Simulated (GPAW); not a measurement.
## SrVO3: plasmons and their dispersion

What would EELS show for SrVO3 at finite q?

Main program and level: GPAW 26.7.0; DFT, RPBE, plane-wave PAW (GPAW data sets), scalar-relativistic, RPA, finite momentum transfer.

## Step 1: Starting point

The structure is cubic, space group Pm-3m (No. 221). Conventional cell: a = 3.841 Å, b = 3.841 Å, c = 3.841 Å, α = 90.00°, β = 90.00°, γ = 90.00°. Sr has 12 O at 2.72 Å nearest. V has 6 O at 1.92 Å nearest. Nearest to O lie 2 V at 1.92 Å and 4 Sr at 2.72 Å. Farther neighbours and most contacts between anions are not listed.

## Step 2: Ground state

First the ground state: is it a metal or has it a gap?

This step: DFT, RPBE, plane-wave PAW (GPAW data sets), scalar-relativistic, ground state (GPAW 26.7.0).

File gs.py:

```python
from ase import Atoms
from ase.dft.bandgap import bandgap
from gpaw import GPAW, PW, FermiDirac

atoms = Atoms(['Sr', 'V', 'O', 'O', 'O'],
              cell=[[3.840900000000, 0.000000000000, 0.000000000000],
                    [0.000000000000, 3.840900000000, 0.000000000000],
                    [0.000000000000, 0.000000000000, 3.840900000000]],
              scaled_positions=[[0.500000000000, 0.500000000000, 0.500000000000],
                                [0.000000000000, 0.000000000000, 0.000000000000],
                                [0.000000000000, 0.000000000000, 0.500000000000],
                                [0.000000000000, 0.500000000000, 0.000000000000],
                                [0.500000000000, 0.000000000000, 0.000000000000]],
              pbc=[True, True, True])
atoms.set_initial_magnetic_moments([0.0, 2.0, 0.0, 0.0, 0.0])
atoms.calc = GPAW(mode=PW(450), xc='RPBE', kpts={'size': (6, 6, 6), 'gamma': True},
                  occupations=FermiDirac(0.05), maxiter=150, txt='gs.txt')
print('energy (eV)', atoms.get_potential_energy())
print('Fermi level (eV)', atoms.calc.get_fermi_level())
print('valence electrons', atoms.calc.get_number_of_electrons())
print('gap (eV)', bandgap(atoms.calc, output=None)[0])
print('direct gap (eV)', bandgap(atoms.calc, direct=True, output=None)[0])
print('moments', atoms.get_magnetic_moments().round(3).tolist())
atoms.calc.write('gs.gpw')
```

The run is started by

```bash
$ OMP_NUM_THREADS=1 python gs.py
```

Numbers of over 12 decimals in the logs are rounded to 6 here.

Output:

```text
__  _  _
 | _ |_)|_||  |
 |__||  | ||/\| - 26.7.0

Versions:
  Python: 3.12.14
  ASE:    3.29.0
  Numpy:  2.5.5
  Scipy:  1.18.1
  Libxc:  7.0.0

Input parameters:
  mode=PW(ecut=450.000000),
  kpts=MonkhorstPack(size=(6, 6, 6), gamma=True),
  maxiter=150,
  occupations=Occupations(name='fermi-dirac', width=0.05, fixmagmom=False),
  xc=XC(name='RPBE')

Diagonalizing LCAO Hamiltonian
Converting LCAO to pw mode
[...]
|         16 |         5.627 |     1.000 |         5.620 |     1.000 |
[...]
|         28 |        15.472 |     0.000 |        15.522 |     0.000 |
|         29 |        15.472 |     0.000 |        15.522 |     0.000 |

No gap
No difference between direct/indirect transitions

--- standard output ---
energy (eV) -34.437720
Fermi level (eV) 8.869900
valence electrons 41.0
gap (eV) 0.0
direct gap (eV) 0.0
moments [0.001, 0.467, -0.006, -0.006, -0.006]
[key lines of the parts left out:]
Converged in 13 steps
Free energy:     -34.443897
dipole moment: (-31.140749, -31.140749, -31.140749)  # |e|*Ang
```

The job ended after 29 s (1 thread of Arm Neoverse V2, shared host; peak memory 0.17 GiB).

Numbers from this step:

```
energy       : -34.44 eV
Fermi energy : 8.870 eV
electrons    : 41
site moments : 0.001, 0.467, -0.006, -0.006, -0.006 μB
```

There are states at the Fermi level within the smearing, so the occupations stay smeared.

## Step 3: Bands for the response

At the fixed density, many empty bands are solved on the mesh of the response, since the spectrum sums over them.

This step: DFT, RPBE, plane-wave PAW (GPAW data sets), scalar-relativistic, bands at fixed density (GPAW 26.7.0).

File nscf.py:

```python
from ase.dft.bandgap import bandgap
from gpaw import GPAW, FermiDirac

calc = GPAW('gs.gpw').fixed_density(kpts={'size': (8, 8, 8), 'gamma': True}, nbands=48, convergence={'bands': 42},
                                    occupations=FermiDirac(0.05), txt='nscf.txt')
print('gap (eV)', bandgap(calc, output=None)[0])
print('direct gap (eV)', bandgap(calc, direct=True, output=None)[0])
print('top band over the Fermi level (eV)', min(calc.get_eigenvalues(kpt=k)[41] for k in range(len(calc.get_ibz_k_points()))) - calc.get_fermi_level())
calc.write('full.gpw', mode='all')
```

The run is started by

```bash
$ OMP_NUM_THREADS=1 python nscf.py
```

Output:

```text
Diagonalizing LCAO Hamiltonian
Converting LCAO to pw mode
convergence criteria:
- Maximum integral of absolute [eigenst]ate change: 4e-08 eV^2 / valence electron
maximum number of iterations: 150

SCF iterations
|iter     |      energy | eigst |  dens |  magmom |
|iter:   1||             | +2.93 |       |  +0.4895|
|iter:   2||             | +1.84 |       |  +0.4895|
|iter:   3||             | +0.89 |       |  +0.4895|
[...]
|iter:  10||             | -6.31 |       |  +0.4895|
|iter:  11||             | -7.14 |       |  +0.4895|
|iter:  12||             | -7.74c|       |  +0.4895|
SCF steps: 12
  __  _  _
 | _ |_)|_||  |
 |__||  | ||/\| - 26.7.0

Versions:
  Python: 3.12.14
  ASE:    3.29.0
  Numpy:  2.5.5
  Scipy:  1.18.1
  Libxc:  7.0.0

Input parameters:
  mode=PW(ecut=450.000000),
  convergence={'bands': 42},
  gpts=array([20, 20, 20]),
  kpts=MonkhorstPack(size=(8, 8, 8), gamma=True),
  maxiter=150,
  nbands=48,
  occupations=Occupations(name='fermi-dirac', width=0.05, fixmagmom=False),
  parallel={},
  xc=XC(name='RPBE')

--- standard output ---
gap (eV) 0.0
direct gap (eV) 0.0
top band over the Fermi level (eV) 20.762140
```

Run time: 60 s. Hardware: 1 thread; peak memory 0.24 GiB.

## Step 4: Loss at finite momentum

The inverse dielectric function at finite momentum is what electrons and inelastic X-rays measure.

This step: DFT, RPBE, plane-wave PAW (GPAW data sets), scalar-relativistic, RPA, finite momentum transfer (GPAW 26.7.0).

File eels.py:

```python
import numpy as np
from gpaw.response.df import DielectricFunction

df = DielectricFunction('full.gpw', frequencies={'type': 'nonlinear', 'domega0': 0.03, 'omega2': 8},
                        ecut=80,
                        eta=0.1,
                        nbands=42,
                        txt='df.txt')
for i, q_c in enumerate([[0.1250000000, 0.0000000000, 0.0000000000], [0.2500000000, 0.0000000000, 0.0000000000], [0.5000000000, 0.0000000000, 0.0000000000]]):
    df.get_eels_spectrum(xc='RPA', q_c=np.array(q_c), filename=f'eels_{i}.csv')
```

The run is started by

```bash
$ OMP_NUM_THREADS=1 python eels.py
```

Output:

```text
Using integrator: PointIntegrator
NonLinearFrequencyDescriptor(from 0.000 to 89.957 eV, 531 points)
Nonperiodic BCs:  [False False False]
Using integrator: PointIntegrator
NonLinearFrequencyDescriptor(from 0.000 to 89.957 eV, 531 points)
Nonperiodic BCs:  [False False False]
Using integrator: PointIntegrator

Calculating chi0 body with:
    Ground state adapter containing:
    Number of spins: 2
    Number of kpoints: 512
    Number of irreducible kpoints: 35
    Number of completely occupied states: 20
    Number of partially occupied states: 23

    Linear response parametrization:
    q_c: [0.125, 0.0, 0.0]
    Number of frequency points: 531
    Planewave cutoff: 80.0
    Number of bands: 42
    Number of planewaves: 85
    Broadening (eta): 0.1

Integrating chi0 body.

Symmetries of q_c:
    Direct symmetries (Uq -> q): 8
    Indirect symmetries (TUq -> q): 0
In total 8 allowed symmetries.

120 groups of equivalent kpoints. 76.5625% reduction.

Integral kind: spectral function
```

Elapsed: 40 s, on 1 thread; peak memory 0.48 GiB.

Read-outs, printed or worked out from the files:

* centre of weight of the strongest loss peak in the window: 13.84 eV

The loss function −Im 1/ε(q,E) has structure finer than the step of the table below, so its rows give means over 0.5 eV, whole bins alone (the curve runs from 0 to 20.7 eV). Peaks (eV: height): q = 0.20 Å⁻¹ 1.73: 0.870, 5.37: 0.293, 11.10: 0.538, 14.13: 1.12, 15.93: 0.605, 19.09: 0.447; q = 0.41 Å⁻¹ 1.91: 0.618, 4.07: 0.238, 13.95: 1.13, 15.73: 0.536; q = 0.82 Å⁻¹ 2.21: 0.176, 3.72: 0.180, 13.60: 0.812, 16.23: 0.444.

The momentum lies along (1.00, 0.00, 0.00); shown as far as the bands summed reach, 21 eV; sum at mesh points, not converged in k. The loss function −Im 1/ε(q,E) by energy loss; means over each step:

```
energy loss (eV)  q = 0.20 Å⁻¹  q = 0.41 Å⁻¹  q = 0.82 Å⁻¹
             0.5       0.00971       0.00961       0.00464
             1.0        0.0223        0.0226        0.0101
             1.5         0.310        0.0558        0.0230
             2.0         0.228         0.301        0.0777
             2.5        0.0343        0.0432        0.0494
             3.0        0.0532        0.0659        0.0543
             3.5        0.0949         0.117         0.119
             4.0         0.146         0.193         0.166
             4.5         0.177         0.162         0.126
             5.0         0.218         0.189         0.118
             5.5         0.247         0.179         0.118
             6.0         0.146         0.160         0.113
             6.5         0.149        0.0811        0.0996
             7.0         0.194        0.0939        0.0780
             7.5         0.214         0.134        0.0642
             8.0         0.207         0.162        0.0763
             8.5         0.216         0.172        0.0906
             9.0         0.245         0.196        0.0926
             9.5         0.298         0.230         0.134
            10.0         0.307         0.293         0.169
            10.5         0.382         0.357         0.196
            11.0         0.500         0.449         0.319
            11.5         0.421         0.452         0.411
            12.0         0.415         0.416         0.360
            12.5         0.481         0.455         0.384
            13.0         0.674         0.637         0.466
            13.5         0.917         0.781         0.743
            14.0          1.05          1.03         0.712
            14.5         0.760         0.772         0.577
            15.0         0.383         0.425         0.460
            15.5         0.484         0.461         0.344
            16.0         0.582         0.500         0.383
            16.5         0.527         0.474         0.391
            17.0         0.469         0.436         0.310
            17.5         0.496         0.444         0.343
            18.0         0.373         0.415         0.364
            18.5         0.331         0.358         0.333
            19.0         0.416         0.396         0.352
            19.5         0.432         0.419         0.346
            20.0         0.391         0.396         0.337
```

## Step 5: Summary of results

```json
{
 "centre of weight of the strongest loss peak in the window (loss at finite momentum, q = 0.20 per Å)": "13.8 eV"
}
```

What this shows: At q = 0.20 Å⁻¹ the loss function has distinct maxima near 1.7 eV, 11.1 eV, 14.1 eV and 15.9 eV. Loss at finite momentum: the centre of weight of the main loss peak, taken over the points above half height, moves from 13.8 eV at q = 0.20 Å⁻¹ to 13.9 eV at 0.82 Å⁻¹. Heights and fine structure depend on the k-mesh and the broadening typed. The window ends at 21 eV, and stronger loss can lie above it. 

[Machine, clock and banner lines and Python warnings are left out of the logs.]

[Logs are printed without paths, hosts, clocks, repeated set-up lines and the standing remarks that a program may print on its own settings, such as how far it seeks lower states.]

[Hosts, paths, dates, database ids (printed as entryN), source tags and the programs' standing remarks are cut or masked in the printed files.]
